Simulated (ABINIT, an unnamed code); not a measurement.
# H4C (I-43m): one GW calculation in two programs, part 2 of 2

Wanted: a cross-check of GW on H4C (I-43m) between programs and kinds of potentials.

ABINIT 10.8.3.22 (patched build) and the unnamed code; LDA and many-body steps on it, plane waves. Known limits of the many-body steps: not at the basis limit.

So far. Step 3 (Screening, 4×4×4 mesh, 44 bands, screening to 114.3 eV): Local fields lower ε∞ by 11 %. Step 4 (ABINIT, norm-conserving, Godby-Needs plasmon pole): The gap on the mesh goes from 7.29 eV to 11.67 eV, a correction of +4.37 eV.

**6. ABINIT, norm-conserving, contour deformation**

This step: G0W0 on LDA, plane waves, norm-conserving pseudopotentials.

The input, run.abi:

```
acell 3*1.0 Angstrom
rprim 
  -2.478924680900 2.478924680900 2.478924680900
  2.478924680900 -2.478924680900 2.478924680900
  2.478924680900 2.478924680900 -2.478924680900
ntypat 2
znucl 1 6
natom 5
typat 1 1 1 1 2
xred 
  0.000000000000 0.000000000000 0.746312870000
  0.746312870000 0.000000000000 0.000000000000
  0.000000000000 0.746312870000 0.000000000000
  0.253687130000 0.253687130000 0.253687130000
  0.000000000000 0.000000000000 0.000000000000
pp_dirpath "pseudos"
pseudos "H.upf, C.upf"
ecut 37
ngkpt 4 4 4
nshiftk 1
shiftk 0 0 0
kptopt 1
chksymbreak 0
istwfk *1
occopt 1
irdwfk 1
optdriver 4
nband 44
gwcalctyp 2
ecutsigx 37
symsigma 1
nkptgw 1
kptgw 
  0.0000000000 0.0000000000 0.0000000000
bdgw 
  2 8
ecuteps 4.2
irdscr 1
indata_prefix "in"
outdata_prefix "out"
tmpdata_prefix "tmp"
```

Command:

```sh
$ abinit run.abi > log
```

Numbers of over 12 decimals in the logs are rounded to 6 here.

Output:

```text
.Version 10.8.3.22 of ABINIT. v10.8.2 released Aug 2026.

 Symmetries : space group I-4 3 m (#217); Bravais cI (body-center cubic)
[... echo of the input left out ...]
== DATASET  1 ==================================================================
-   mpi_nproc: 1, omp_nthreads: -1 (-1 if OMP is not activated)

--- !DatasetInfo
iteration_state: {dtset: 1, }
dimensions: {natom: 5, nkpt: 8, mband: 44, nsppol: 1, nspinor: 1, nspden: 1, mpw: 4434, }
cutoff_energies: {ecut:  37.0, pawecutdg:  -1.0, }
electrons: {nelect:   8.00000000E+00, charge:   0.00000000E+00, occopt:   1.00000000E+00, tsmear:   1.00000000E-02, }

 SIGMA: Calculation of the GW corrections

 Based on a program developped by R.W. Godby, V. Olevano, G. Onida, and L. Reining.
 Incorporated in ABINIT by V. Olevano, G.-M. Rignanese, and M. Torrent.
.Using double precision arithmetic ; gwpc =  8

[... cell and pseudopotentials left out ...]
--------------------------------------------------------------------------------

 ==== K-mesh for the wavefunctions ====
 Number of points in the irreducible wedge :     8
[... list of points left out ...]
 Together with 24 symmetry operations and time-reversal symmetry
 yields    64 points in the full Brillouin Zone.

 ==== Q-mesh for screening function ====
 Number of points in the irreducible wedge :     8
[... list of points left out ...]
 Together with 24 symmetry operations and time-reversal symmetry
 yields    64 points in the full Brillouin Zone.

 vcoul_init : cutoff-mode = AUXILIARY_FUNCTION
 q-points for optical limit:   1
     1)      0.000010    0.000020    0.000030
 setmesh: FFT mesh size selected  =    40x   40x   40
          total number of points  =        64000

 Number of electrons calculated from density =    8.0000; Expected =    8.0000
[...]
number of symmetry operations                      24
 number of k-points in BZ                           64
 number of q-points in BZ                           64
 number of frequencies for dSigma/dE                 9
 frequency step for dSigma/dE [eV]                0.25
 number of omega for Sigma on real axis              0
 max omega for Sigma on real axis  [eV]           0.00
 zcut for avoiding poles [eV]                     0.10

 EPSILON^-1 parameters (SCR file):
 dimension of the eps^-1 matrix on file            177
 dimension of the eps^-1 matrix used               177
 number of plane-waves for wavefunctions          4417
 number of bands                                    44
 number of q-points in IBZ                           8
 number of frequencies                              24
 number of real frequencies                         16
 number of imag frequencies                          8

 matrix elements of self-energy operator (all in [eV])

 Perturbative Calculation

--- !SelfEnergy_ee
iteration_state: {dtset: 1, }
kpoint     : [   0.000,    0.000,    0.000, ]
spin       : 1
KS_gap     :    7.292
QP_gap     :   11.664
Delta_QP_KS:    4.372
data: !SigmaeeData |
     Band     E0 <VxcDFT>   SigX SigC(E0)      Z dSigC/dE  Sig(E)    E-E0       E
        2  -6.945 -14.081 -19.228   2.020   0.837  -0.195 -16.698  -2.616  -9.561
        2   0.000   0.000   0.000   0.000   0.000   0.000   0.000   0.000   0.000
        3  -6.945 -14.081 -19.228   2.020   0.837  -0.195 -16.698  -2.616  -9.561
[...]
8   5.306  -8.475  -3.483  -2.103   0.883  -0.132  -5.923   2.551   7.857
        8   0.000   0.000   0.000  -0.002   0.000   0.000  -0.002  -0.002  -0.002

== END DATASET(S) ==============================================================
================================================================================

 -outvars: echo values of variables after computation  --------
           etotal      0.0000000000E+00
            nband          44
             nkpt           8
          spgroup         217
 [... the other variables as echoed above ...]

 Calculation completed.
```

This step gave:

- G0W0 gap on the points computed: 11.66 eV
- starting gap on the mesh: 7.292 eV
- k of the valence top: 0, 0, 0
- k of the conduction bottom: 0, 0, 0
- Z at the valence top: 0.837
- Z at the conduction bottom: 0.897
- least direct G0W0 gap on the computed points: 11.66 eV

Against G0W0 in ABINIT (4×4×4 mesh, 44 bands, screening to 114.3 eV, Godby-Needs plasmon pole), the gap moves by −0.004 eV.

**7. The unnamed code, norm-conserving, Godby-Needs plasmon pole**

This step: unnamed code; G0W0 on LDA, plane waves, norm-conserving pseudopotentials.

Now the one-shot GW correction: screening in the RPA, then the self-energy of the levels asked for.

The input, input.yaml:

```yaml
crystal:
  lattice:
    - [-2.4789246809, 2.4789246809, 2.4789246809]
    - [2.4789246809, -2.4789246809, 2.4789246809]
    - [2.4789246809, 2.4789246809, -2.4789246809]
  atoms:
    - { symbol: H, position: [0.0, 0.0, 0.74631287] }
    - { symbol: H, position: [0.74631287, 0.0, 0.0] }
    - { symbol: H, position: [0.0, 0.74631287, 0.0] }
    - { symbol: H, position: [0.25368713, 0.25368713, 0.25368713] }
    - { symbol: C, position: [0.0, 0.0, 0.0] }
kpoints:
  mp_grid: { grid: [4, 4, 4] }
hamiltonian:
  xc: lda
  pseudopotentials: { kind: nc, accuracy: standard }
scf:
  occupations: { method: fixed }
gw:
  n_empty_bands: 40
  ecut_chi: 114.29
  qp_bands: [v2, c2]
  qp_kpoints: [[0.0, 0.0, 0.0]]
  screening: { model: godby_needs }
  pair_densities: pseudo
  plasmon_pole_fit_frequency: 13.4548
basis:
  ecutwfc: 1006.82
```

Command:

```sh
$ dft run input.yaml --threads 1 --pin off --max-ram 1382MiB --backend cpu --events-out ev --progress --plain --runs-dir out
```

Output:

```text
Warning: basis.ecutwfc = 1006.82 eV is below the records' recommended 1115.666836 eV, and the density's cutoff is lower with it unless basis.ecutrho_ratio is high enough to keep the records' density cutoff: compare with a run at a higher cutoff
Engine: dft, aarch64-unknown-linux-gnu
Pseudopotentials: kind: nc
Pseudopotential: H, nc, valence charge 1, recommended cutoff 1006.821291 eV (normal), H.nc.paw (PseudoDojo's, or run here from an input of PseudoDojo's; its table is named by hamiltonian.pseudopotentials.accuracy)
Pseudopotential: C, nc, valence charge 4, recommended cutoff 1115.666836 eV (normal), C.nc.paw (PseudoDojo's, or run here from an input of PseudoDojo's; its table is named by hamiltonian.pseudopotentials.accuracy)
Functional definition: SPW92
  exchange = slater_x
  correlation = pw_c
Crystal: 5 atoms, lattice volume = 60.933 Å³
Basis set: ecut = 1006.82 eV, 4417 PW (Γ)
Bands: 9, of which v1, the nominal top of the filled ones, is band 4 counted from 1 (3 counted from 0)
Symmetry: 24 space group operations
Space group: I-43m (ITA 217), of the structure as read, at distance tolerance 3.9e-5 Å
k-points: 8 of 64 (time reversal used)
Non-local potential: H, projectors of the file, l = 0: 2, l = 1: 1
Non-local potential: C, projectors of the file, l = 0: 2, l = 1: 2
Initial density: superposition of atomic densities (chi_scale 0.1, normalization cell, long waves kept (reshape's long-wave potential 0.02 eV rms))
Initial wavefunctions: pseudopotential atomic-orbital guess
Functional: x = slater, c = lda
SCF iter   1: F=—  HF=-231.136075 eV  |F-HF|=—  |Δ(HF+E_count)|=         —  Δρ=1.13e-1  dr2=1.00e1  ethr=3.10e-3  ⟨swp⟩=5.4  Hψ=502  notcnv=0  defer=17
preconditioner: auto → none  [insulator: Δε(μ)=10.300 eV  Ē_g=16.909 eV  n_scr=12 (ndim 8)  ℏωp=13.5 eV  f_vac=0.000  ε∞_Penn≈1.6]
SCF iter   2: F=—  HF=-227.785018 eV  |F-HF|=—  |Δ(HF+E_count)|=    3.35e0  Δρ=5.19e-2  dr2=9.44e-1  ethr=3.10e-3  ⟨swp⟩=5.2  Hψ=278  notcnv=0  defer=20
SCF iter   3: F=—  HF=-227.504479 eV  |F-HF|=—  |Δ(HF+E_count)|=   2.81e-1  Δρ=1.88e-2  dr2=1.20e-1  ethr=3.10e-3  ⟨swp⟩=2.9  Hψ=134  notcnv=0  defer=21
SCF iter   4: F=—  HF=-227.459123 eV  |F-HF|=—  |Δ(HF+E_count)|=   4.54e-2  Δρ=1.40e-3  dr2=8.47e-4  ethr=1.49e-3  ⟨swp⟩=2.1  Hψ=101  notcnv=0  defer=19
SCF iter   5: F=—  HF=-227.459052 eV  |F-HF|=—  |Δ(HF+E_count)|=   7.12e-5  Δρ=1.76e-4  dr2=1.03e-5  ethr=1.06e-5  ⟨swp⟩=3.1  Hψ=129  notcnv=0  defer=21
SCF iter   6: F=—  HF=-227.459049 eV  |F-HF|=—  |Δ(HF+E_count)|=   2.66e-6  Δρ=6.30e-5  dr2=1.27e-6  ethr=1.29e-7  ⟨swp⟩=2.4  Hψ=99  notcnv=0  defer=19
SCF iter   7: F=-227.459049 eV  HF=-227.459049 eV  |F-HF|=4.99e-9  |Δ(HF+E_count)|=   2.76e-7  Δρ=7.51e-6  dr2=1.25e-8  ethr=1.25e-9  ⟨swp⟩=9.4  Hψ=524  notcnv=0
SCF 1 converged in 7 iterations: F = -227.459049 eV  dr2 = 1.25e-8
NSCF: frozen V_eff on 8 k-points
G₀W₀ screening: q 1/8
[... further progress lines ...]
SCF converged after 7 iterations
Free energy (F): -227.459049 eV
Harris-Foulkes:  -227.459049 eV  (|F-HF|=4.99e-9)
Internal energy: -227.459049 eV  (E = F + TS)
E sigma→0 (E₀):  -227.459049 eV
Fermi energy:    -6.562974 eV
--- Per-component energies (eV) ---
  E_band       = -70.375904
  E_kinetic    = 176.750644
  E_local      = -344.580144  (includes V_loc(G=0)·N_el)
  E_nonlocal   = -20.336059
  E_hartree    = 114.984805
  E_xc         = -95.119283
  E_vxc        = -112.180629  (∫ρ·V_xc dr)
  E_ewald      = -59.159013
  E_smearing   = -0.000000  (= −TS)
  E_closure    = 0.000000  (closes the sum)
  Σ components = -227.459049   (vs F -227.459049, Δ=0.00e0)
--- Band table (eV; the first three rows and the last of 8) ---
  k-point 0: bands = ["-14.6468", "-6.5630", "-6.5630", "-6.5630", "0.7290", "5.6879", "5.6879", "5.6879", "9.5740"]
  k-point 1: bands = ["-14.5341", "-6.9941", "-6.7011", "-6.5705", "1.6543", "4.9267", "4.9333", "6.8167", "8.2641"]
  k-point 2: bands = ["-14.4145", "-7.3889", "-6.8317", "-6.5784", "2.7354", "4.1394", "4.4080", "8.7079", "8.7333"]
  k-point 7: bands = ["-14.2572", "-7.1467", "-7.1467", "-7.1467", "3.8484", "3.8484", "6.8160", "6.8160", "6.8160"]
--- G₀W₀: ω_p = 13.4548 eV, 64 q-points, 40 empty bands' worth ---
  eigenvalues of the whole cell's RPA ε∞ on this k-mesh (on a slab, of 1 + 4πα/V) = 1.6079, 1.6079, 1.6079; static W/v taken at q = 0 is 0.621936
  GN-PPA: 225852/1834833 pairs with Re ω̃² < 0 across q-mesh
  bands read: the sum over 44 bands ends inside a degenerate multiplet in 3 slots, whose members it reads at an even weight; the widest, k=0: bands 44 to 46 (counted from 1) at 1/3 each
    ik  band        ε_KS         Σx   Σc(E_QP)       V_xc       Z   E_QP_lin       E_QP  E_QP is
     0     3     -6.5630   -19.3074     2.5905   -14.0815  0.8405    -9.2470    -9.1983  root
     0     4     -6.5630   -19.3074     2.5905   -14.0815  0.8405    -9.2470    -9.1983  root
     0     5      0.7290    -2.6568    -2.1168    -6.5065  0.8976     2.4756     2.4619  root
     0     6      5.6879    -3.4830    -2.4754    -8.4745  0.8867     8.2390     8.2040  root
```

It took 8.7 s on 1 thread; peak memory 0.33 GiB.

Reading the cycles: dr2 is the Hartree energy of the density residual (eV), the measure of convergence; HF is the Harris–Foulkes estimate of the energy, which meets the free energy F at convergence.

Numbers from this step:

* G0W0 gap on the points computed: 11.66 eV
* starting gap on the mesh: 7.292 eV
* Z at the valence top: 0.8405
* Z at the conduction bottom: 0.8976
* k of the valence top: 0, 0, 0
* k of the conduction bottom: 0, 0, 0
* gap by the linearised equation: 11.72 eV

Against G0W0 in ABINIT (4×4×4 mesh, 44 bands, screening to 114.3 eV, Godby-Needs plasmon pole), the gap moves by −0.007 eV.

**8. The unnamed code, PAW, contour deformation**

This step: G0W0 on LDA, plane waves, PAW.

Changes to input.yaml since step 7:

```diff
@@ -15,3 +15,2 @@
   xc: lda
-  pseudopotentials: { kind: nc, accuracy: standard }
 scf:
@@ -23,6 +22,2 @@
   qp_kpoints: [[0.0, 0.0, 0.0]]
-  screening: { model: godby_needs }
-  pair_densities: pseudo
-  plasmon_pole_fit_frequency: 13.4548
-basis:
-  ecutwfc: 1006.82
+  screening: { model: contour_deformation }
```

Output:

```text
[...]
Crystal: 5 atoms, lattice volume = 60.933 Å³
Basis set: ecut = 420 eV, 1205 PW (Γ)
Bands: 9, of which v1, the nominal top of the filled ones, is band 4 counted from 1 (3 counted from 0)
Symmetry: 24 space group operations
[...]
k-points: 8 of 64 (time reversal used)
[...]
SCF iter   1: F=—  HF=-306.301770 eV  |F-HF|=—  |Δ(HF+E_count)|=         —  Δρ=7.96e-3  dr2=1.95e-2  ethr=1.77e-3  ⟨swp⟩=3.8  Hψ=382  notcnv=0  defer=16
[...]
SCF iter   6: F=-306.294948 eV  HF=-306.294948 eV  |F-HF|=3.77e-10  |Δ(HF+E_count)|=   1.11e-7  Δρ=2.07e-6  dr2=1.05e-9  ethr=1.25e-9  ⟨swp⟩=7.2  Hψ=368  notcnv=0
SCF 1 converged in 6 iterations: F = -306.294948 eV  dr2 = 1.05e-9
[...]
NSCF: frozen V_eff on 8 k-points
G₀W₀ screening: q 1/8
[... further progress lines ...]
SCF converged after 6 iterations
Free energy (F): -306.294948 eV
[...]
Internal energy: -306.294948 eV  (E = F + TS)
E sigma→0 (E₀):  -306.294948 eV
Fermi energy:    -6.563305 eV
[...]
--- Band table (eV; the first three rows and the last of 8) ---
[...]
--- G₀W₀: contour deformation, 4 samples at zero and on the imaginary axis and 2 off it, 64 q-points, 40 empty bands' worth ---
[...]
0     3     -6.5633   -19.6047     2.5405   -14.5235  0.8394    -9.1641    -9.1041  root
     0     4     -6.5633   -19.6047     2.5405   -14.5235  0.8394    -9.1641    -9.1041  root
     0     5      0.7250    -3.0634    -2.1285    -6.9534  0.8981     2.5034     2.4864  root
     0     6      5.6752    -3.5847    -2.5090    -8.6206  0.8853     8.2485     8.2020  root
```

The job ended after 3.6 s (1 thread; peak memory 0.26 GiB).

Numbers from this step:

| Quantity | Value |
| --- | --- |
| G0W0 gap on the points computed | 11.59 eV |
| starting gap on the mesh | 7.288 eV |
| Z at the valence top | 0.8394 |
| Z at the conduction bottom | 0.8981 |
| k of the valence top | 0, 0, 0 |
| k of the conduction bottom | 0, 0, 0 |
| gap by the linearised equation | 11.67 eV |

Against G0W0 in ABINIT (4×4×4 mesh, 44 bands, screening to 114.3 eV, contour deformation), the gap moves by −0.073 eV.

**9. The unnamed code, norm-conserving, contour deformation**

This step: G0W0 on LDA, plane waves, norm-conserving pseudopotentials.

Changes to input.yaml since step 8:

```diff
@@ -15,2 +15,3 @@
   xc: lda
+  pseudopotentials: { kind: nc, accuracy: standard }
 scf:
@@ -23 +24,4 @@
   screening: { model: contour_deformation }
+  pair_densities: pseudo
+basis:
+  ecutwfc: 1006.82
```

Output:

```text
[...]
Crystal: 5 atoms, lattice volume = 60.933 Å³
Basis set: ecut = 1006.82 eV, 4417 PW (Γ)
Bands: 9, of which v1, the nominal top of the filled ones, is band 4 counted from 1 (3 counted from 0)
Symmetry: 24 space group operations
[...]
k-points: 8 of 64 (time reversal used)
[...]
E sigma→0 (E₀):  -227.459049 eV
Fermi energy:    -6.562974 eV
[...]
--- Band table (eV; the first three rows and the last of 8) ---
[...]
0     3     -6.5630   -19.3074     2.5756   -14.0815  0.8395    -9.2793    -9.2133  root
     0     4     -6.5630   -19.3074     2.5756   -14.0815  0.8395    -9.2793    -9.2133  root
     0     5      0.7290    -2.6568    -2.1240    -6.5065  0.8979     2.4709     2.4547  root
     0     6      5.6879    -3.4830    -2.4967    -8.4745  0.8855     8.2277     8.1826  root
[key lines of the parts left out:]
SCF converged after 7 iterations
Free energy (F): -227.459049 eV
```

It took 8.8 s on 1 thread; peak memory 0.28 GiB.

Numbers from this step:

```yaml
g0w0_gap_on_the_points_computed: 11.67 eV
starting_gap_on_the_mesh: 7.292 eV
k_of_the_valence_top: 0, 0, 0
k_of_the_conduction_bottom: 0, 0, 0
gap_by_the_linearised_equation: 11.75 eV
```

Against G0W0 in ABINIT (4×4×4 mesh, 44 bands, screening to 114.3 eV, contour deformation), the gap moves by +0.005 eV.

**10. Side by side**

Times are wall times on the hardware named with each run, good to a factor of about two.

```
                                              run   mesh  bands  screening cutoff (eV)  DFT gap (eV)  gap on the mesh (eV)  direct (eV)  ε∞ used   time
ABINIT, norm-conserving, Godby-Needs plasmon pole  4×4×4     44                  114.3         7.292                11.667       11.667     1.61      -
     ABINIT, norm-conserving, contour deformation  4×4×4     44                  114.3         7.292                11.663       11.663     1.61      -
unnamed code, norm-conserving, Godby-Needs plasmon pole  4×4×4     44                 114.29         7.292                11.660            -     1.61  8.7 s
                unnamed, PAW, contour deformation  4×4×4     44                 114.29         7.288                11.590            -     1.61  3.6 s
    unnamed, norm-conserving, contour deformation  4×4×4     44                 114.29         7.292                11.668            -     1.61  8.8 s
```

**11. Outcome**

- ABINIT, norm-conserving, Godby-Needs plasmon pole: 11.667 eV
- ABINIT, norm-conserving, contour deformation: 11.663 eV
- unnamed code, norm-conserving, Godby-Needs plasmon pole: 11.660 eV
- unnamed code, PAW, contour deformation: 11.590 eV
- unnamed code, norm-conserving, contour deformation: 11.668 eV
- known limits: not at the basis limit

In words: unnamed code, norm-conserving, Godby-Needs plasmon pole lies −0.007 eV from ABINIT, norm-conserving, Godby-Needs plasmon pole; the starts differ by −0.0001 eV and the shifts by −0.007 eV. The unnamed code solves the quasiparticle equation for its root while ABINIT linearises it; linearised, the unnamed code gives 11.723 eV, +0.056 eV from ABINIT. The unnamed code, PAW, contour deformation lies −0.073 eV from ABINIT, norm-conserving, contour deformation; the starts differ by −0.004 eV and the shifts by −0.069 eV. The unnamed code solves the quasiparticle equation for its root while ABINIT linearises it; linearised, the unnamed code gives 11.668 eV, +0.005 eV from ABINIT. The unnamed code, norm-conserving, contour deformation lies +0.005 eV from ABINIT, norm-conserving, contour deformation; the starts differ by −0.0001 eV and the shifts by +0.005 eV. The unnamed code solves the quasiparticle equation for its root while ABINIT linearises it; linearised, the unnamed code gives 11.750 eV, +0.087 eV from ABINIT. Rows with PAW differ in potentials and in the treatment of core-valence exchange; only pairs with norm-conserving files and the same frequency model test the programs themselves. The unnamed code builds its density on the GW mesh itself and its time holds the whole chain; ABINIT read a density from a denser mesh. Bands and cutoff are finite, so the gap is not at the basis limit. The miss can reach some tenths of an eV and take either sign; the mesh is an error of its own. In the G0W0 runs levels were corrected at 1 k point alone, so a gap called «on the mesh» is the least over those, and an edge elsewhere would be missed.

[Paths, hosts, dates, memory and timing lines, banners, echoed tables and standing remarks are left out of the program output.]

[Logs are printed without paths, hosts, clocks, repeated set-up lines and the standing remarks that a program may print on its own settings, such as how far it seeks lower states.]

[Runs of the session that timed out or met a known fault of the program may be left out.]

[Hosts, paths, dates, database ids (printed as entryN), source tags and the programs' standing remarks are cut or masked in the printed files.]

[G0W0 gaps are taken among the corrected bands and points alone; a level outside them can change the order at an edge.]

[Where the unnamed code stands beside ABINIT at settings called matched, ABINIT's density can come from a denser mesh and the files from another edition; pairs whose starting gaps differed by over 0.03 eV were left out, so agreement reads better than it is.]
